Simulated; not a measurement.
# GaN (F-43m): P_N, q = +1, part 2 of 2

Aim: the structure, spin and electronic states of P_N in GaN (F-43m) with charge +1. The model is a cell of 54 host atoms with 1 N taken out and 1 P put in.

Plane-wave PAW DFT, r2SCAN; relaxation and single points of a defect supercell at fixed charge in a uniform background.

So far: The starting structure; Geometry, r2SCAN.

## 3. Single point

Level of this step: plane-wave PAW DFT, r2SCAN; single point of a charged defect supercell on the structure relaxed with r2SCAN; PAW set soft_1.

This run also reports how far each state near the gap is spread, and the spin density at the nuclei.

The input, qp1_M1.point/input.yaml:

```yaml
crystal:
  checkpoint: "../qp1_M1.relax.run"
  host: checkpoint
total_charge: 1
basis:
  ecutwfc: 500
  xc_grid: 2
hamiltonian:
  xc: r2scan
  pseudopotentials: { kind: paw, paw: { folder: soft_1 } }
kpoints:
  mp_grid: { grid: [2, 2, 2], shift: [0.5, 0.5, 0.5] }
magnetization:
  spin_polarized: true
  initial_magnetization: 1
  spin_locking: { lock_magnetization: hard }
scf:
  occupations: { method: fixed }
  max_iter: 100
output:
  forces: true
  eigenvalues: true
  charged_corrections:
    epsilon: 6.0
    static_epsilon: 10.56
    defect_position: [0.416667, 0.416667, 0.416667]
  eigenstates: { localisation: true }
  populations: true
  efg: {}
checkpoint:
  read: "../qp1_M1.relax.run"
  write: "../qp1_M1.point.run"
  compress: false
  write_wavefunctions: false
  write_every: 100000
```

Started as:

```bash
$ dft run input.yaml --threads 4 --pin off --max-ram 7536MiB --backend cpu --events-out ev --progress --plain --runs-dir out
```

Numbers of over 12 decimals in the logs are rounded to 6 here.

The log of the run:

```text
[...]
crystal.checkpoint: the structure is that of <dir>, a `relax` run, at its step 6: its result, under r2scan at a charge of 1 e; 54 atoms read, 0 with a starting moment; crystal.structure_sha256 for this input is
[...]
Crystal: 54 atoms, lattice volume = 614.353 Å³
Basis set: ecut = 500 eV, 15593 PW (Γ), exchange–correlation on 144×144×144 points (8 copies of the dense FFT grid, shifted against one another)
Bands: 297, of which v1, the nominal top of the filled ones, is band 243 counted from 1 (242 counted from 0)
Symmetry: 1 space group operations
[...]
k-points: 4 of 8 (time reversal used)
[...]
Stability of the state it starts from, as read at its close in the collinear treatment: not read, because the mixer in use, unlike msr1, does not test its closes by its own steps (another_mixer); its run was given moments
Starting moments: Σ|m| = 1 μB on 54 of 54 sites; this step starts from the density that it was given
[...]
SCF iter   1: F=—  HF=-113143.661987 eV  |F-HF|=—  |Δ(HF+E_count)|=         —  Δρ=4.87e-7 (↑3.54e-7 ↓4.87e-7)  dr2=4.55e-9  dr2_τ=1.32e-11  dr2_m=4.95e-11  M=1.000 μB ∫|m|=1.174 μB  β_m=1.20  ethr=2.97e-12  ⟨swp⟩=3.5  Hψ=5860  notcnv=0
[...]
SCF iter   2: F=-113143.661987 eV  HF=-113143.661987 eV  |F-HF|=6.69e-10  |Δ(HF+E_count)|=   1.25e-9  Δρ=3.40e-7 (↑3.04e-7 ↓3.40e-7)  dr2=2.57e-9  dr2_τ=7.58e-12  dr2_m=5.19e-12  M=1.000 μB ∫|m|=1.174 μB  ethr=1.00e-12  ⟨swp⟩=2.0  Hψ=4318  notcnv=0
SCF 1 converged in 2 iterations: F = -113143.661987 eV  dr2 = 2.57e-9
[...]
this state was not tested for a lower state beside it, because the mixer in use, unlike msr1, does not test its closes by its own steps (another_mixer; see scf.mixing.algorithm and scf.lower_state_search)
SCF converged after 2 iterations
Magnetization: 1.0000 μB (243.0000 up, 242.0000 down)
Absolute magnetization: 1.1757 μB (∫|ρ↑−ρ↓|, with the PAW one-centre terms)
[...]
Per-site moments (μB) at R_I (Å): [(3.961872702664146e-5, 0.802863), (0.00883389, 0.800785), (0.0024227, 0.792485), [... 51 left out ...]
Free energy (F): -113143.661987 eV
[...]
Internal energy: -113143.661987 eV  (E = F + TS)
E sigma→0 (E₀):  -113143.661987 eV
Fermi energy:    9.897695 (↑ 9.701166, ↓ 9.897695) eV
[...]
--- Forces (eV/Å), atoms counted from 1 ---
  atom   1  Ga     0.00167815     0.00141166     0.00306722
  atom   2  N     -0.00190137    -0.00035841    -0.00004946
  [... 9 atoms left out ...]
  atom  12  N     -0.00042093    -0.00059447    -0.00003542
  [... 3 atoms left out ...]
  atom  16  N     -0.00022449     0.00199752     0.00082552
  [... 7 atoms left out ...]
  atom  24  N      0.00133066     0.00029562     0.00204524
  [... 2 atoms left out ...]
  atom  27  Ga     0.00253397    -0.00097308     0.00228667
  atom  28  P      0.00305530     0.00362522    -0.00402525
  atom  29  Ga    -0.00678685    -0.00488500     0.00377128
  [... 2 atoms left out ...]
  atom  32  N      0.00026809     0.00298729    -0.00057704
  atom  33  Ga    -0.00649819    -0.00070810    -0.00699449
  [... 10 atoms left out ...]
  atom  44  N     -0.00030740    -0.00250195    -0.00509521
  atom  45  Ga     0.00438624    -0.00095006     0.00097483
  [... 9 atoms left out ...]
  max |Σ_I F_I| component: 4.77e-3 eV/Å
--- PAW observables at the nuclei: V_zz in 10²¹ V/m², potentials from the cell's mean, atoms counted from 1 ---
  [... 22 lines on atoms farther from the defect left out ...]
  atom  12  N  V_zz =    -0.759669   η = 0.5948   by run symmetry: allowed
            electrostatic potential = -517.869708 V   contact ρ = 1412.645136 e/Å³   contact ρ_s (e/Å³): all electrons +0.102631, valence +0.209568
  [... 6 lines on atoms farther from the defect left out ...]
  atom  16  N  V_zz =    +0.981850   η = 0.2624   by run symmetry: allowed
[...]
atom  24  N  V_zz =    -0.724843   η = 0.8026   by run symmetry: allowed
[...]
atom  27  Ga V_zz =    +0.950377   η = 0.2777   by run symmetry: allowed
[...]
atom  28  P  V_zz =    -4.788546   η = 0.9000   by run symmetry: allowed
[...]
atom  29  Ga V_zz =    +5.073091   η = 0.3576   by run symmetry: allowed
[...]
atom  32  N  V_zz =    +0.732894   η = 0.7864   by run symmetry: allowed
[...]
atom  33  Ga V_zz =    +3.556765   η = 0.5233   by run symmetry: allowed
[...]
atom  44  N  V_zz =    -0.701041   η = 0.9644   by run symmetry: allowed
[...]
atom  45  Ga V_zz =    +3.745650   η = 0.4972   by run symmetry: allowed
[...]
--- Charged-cell corrections in eV (Makov–Payne, q = +1.000 e, ε = 6.000 of the electrons, 10.560 with the ions) ---
[...]
E_corr1          = +0.407697  (monopole, q²α_M/2εL)
  F Makov-Payne    = n/a  (the rows are of the electrons' constant alone; dft place-levels tells what screens the charge)
[...]
--- Band table (eV; the first three rows and the last of 8) ---
[...]
[... further k-points left out ...]
--- Löwdin populations: 54 sites ---
  site symbol       q [e]    m [muB]
     0     Ga     12.1478    -0.0007
     1      N      5.7945     0.0118
  [... 9 atoms left out ...]
    11      N      5.7736     0.0939
  [... 3 atoms left out ...]
    15      N      5.7825     0.0608
  [... 7 atoms left out ...]
    23      N      5.7747     0.0900
  [... 2 atoms left out ...]
    26     Ga     12.3157    -0.0111
    27      P      5.0489     0.3012
    28     Ga     12.2994     0.0072
  [... 2 atoms left out ...]
    31      N      5.7753     0.0875
    32     Ga     12.3055     0.0000
  [... 10 atoms left out ...]
    43      N      5.7742     0.0917
    44     Ga     12.3048     0.0010
  [... 9 atoms left out ...]
  spilling = 0.001672 (of n_electrons = 485.000000)
```

Run time: 1.9 min. Hardware: 4 threads of Arm Neoverse V1, shared host; peak memory 4.8 GiB.

From eigenstates.tsv, first k-point; energies on the run's zero. The participation number counts the atoms that a state is spread over, of 54; bands count from 0.

```csv
spin,band,energy (eV),occupation,participation,largest share on,share
down,236,8.958,1.00,31.1,N42,0.06
down,237,8.966,1.00,31.1,N50,0.06
down,238,9.322,1.00,27.6,N6,0.06
down,239,9.333,1.00,9.8,P28,0.25
down,240,9.336,1.00,27.7,N52,0.06
down,241,9.898,1.00,11.7,P28,0.21
down,242,9.954,0.00,10.8,P28,0.23
down,243,12.504,0.00,52.8,N2,0.03
down,244,14.024,0.00,47.0,Ga27,0.05
down,245,14.111,0.00,43.7,Ga29,0.06
down,246,14.116,0.00,44.1,Ga33,0.05
up,237,8.918,1.00,30.5,N42,0.06
up,238,9.236,1.00,26.1,P28,0.10
up,239,9.256,1.00,26.8,P28,0.09
up,240,9.265,1.00,9.6,P28,0.25
up,241,9.656,1.00,19.6,P28,0.14
up,242,9.701,1.00,16.6,P28,0.16
up,243,12.481,0.00,52.8,N2,0.03
up,244,14.015,0.00,47.0,Ga27,0.05
up,245,14.087,0.00,43.4,Ga29,0.06
up,246,14.098,0.00,43.7,Ga33,0.05
up,247,14.291,0.00,49.3,Ga27,0.04
```

Löwdin populations of the atoms near the centre, and their excess over far atoms of the same element, which can also hold differences between inequivalent host sites (the log counts sites from 0):

```csv
atom,distance from the centre (Å),electrons,excess
P28,0.01,5.049,-
Ga27,2.19,12.316,0.163
Ga33,2.20,12.306,0.153
Ga29,2.21,12.299,0.147
Ga45,2.21,12.305,0.152
N12,3.21,5.774,-0.022
N32,3.22,5.775,-0.020
N16,3.22,5.782,-0.013
```

The largest moments in the atoms' spheres: P28 0.15, N12 0.07, N44 0.07, N24 0.07, N32 0.07, N40 0.05 μB.

Isotropic hyperfine couplings from the contact spin densities (Fermi contact term with core polarisation, no dipolar part), the largest:

```csv
atom,isotope,distance from the centre (Å),contact spin density (e/Å³),A (MHz)
P28,31P,0.01,0.372,99.7
Ga29,69Ga,2.21,-0.616,-98.3
Ga45,69Ga,2.21,-0.538,-85.8
Ga33,69Ga,2.20,-0.527,-84.1
Ga7,69Ga,4.90,-0.415,-66.2
Ga19,69Ga,4.90,-0.399,-63.6
Ga27,69Ga,2.19,-0.357,-56.9
Ga3,69Ga,4.90,-0.290,-46.3
Ga49,69Ga,3.74,-0.171,-27.3
Ga25,69Ga,4.90,-0.171,-27.3
```

From the caveats of place-levels on the r2SCAN run of this state at a 2×2×2 shifted mesh, each cut to its opening words:

- charge +1 (1 μB): it parts from the run at its places by a charge that spreads by about 1.8 Å along one vector (1.3 Å or more is wide), by its potential at epsilon 6, taken for [...]
- charge +1 (1 μB): its alignment with the host at atomic sites is doubtful: the mean over the far sites moves by -0.0559 eV from their farther parts to their nearer, more than [...]
- charge +1 (1 μB): filled levels lie above empty ones at the fixed electron count
- charge +1 (1 μB): flagged: stability check not made

## 4. Outcome

```
charge                                                                 : +1
total moment                                                           : 1.00 μB, locked in the input
energy gained in the first finished relaxation of this state as set up : 4.05 eV, from the randomly displaced start
largest displacement from the ideal sites                              : 0.26 Å
neighbours of P28                                                      : Ga 2.18, Ga 2.20, Ga 2.20, Ga 2.22, N 3.21, N 3.22, N 3.22, N 3.22, N 3.22, N 3.23, N 3.23, N 3.23, N 3.23, N 3.24 Å
correction by place-levels, image charge and alignment (r2SCAN)        : 0.34 eV
move of P28 off its site                                               : 0.01 Å
states at the filling edge                                             : highest filled above lowest empty
largest moment in an atom's sphere                                     : 0.15 μB on P28
```

At charge +1 the cell relaxes by 4.05 eV from its start (a figure that depends in part on that start) in its first finished relaxation; after the last one (r2SCAN) atoms stand up to 0.26 Å from the ideal sites. place-levels (r2SCAN) holds charge +1 at 1 μB, and puts (+1/0) at 0.02 eV above the valence top, with a gap of 2.17 eV. The energy fell by 4.051 eV from the randomly displaced start; against the sites as typed, Ga29 ends farthest off, by 0.26 Å, once the mean shift is taken out. Against a neutral run at the same places, place-levels reads the difference in charge as wide (1.76 Å where it is widest against the cell, wide from 1.35 Å); the carrier so read can be that of either run. Under r2SCAN at a 2×2×2 shifted mesh, the highest filled level lies above the lowest empty one, over k-points or spin channels, which fixed occupations don't describe. Limits: r2SCAN makes the gap too small and tends to spread out bound carriers.

[Logs are printed without paths, hosts, clocks, repeated set-up lines and the standing remarks that a program may print on its own settings, such as how far it seeks lower states.]

[Hosts, paths, dates, database ids (printed as entryN), source tags and the programs' standing remarks are cut or masked in the printed files.]

[A defect's name tells the site on which it was built; relaxed atoms can leave that site.]

[For some hosts the program warned that the k-mesh of the response run may be too coarse for force constants and the static dielectric constant; such warnings are not shown here.]
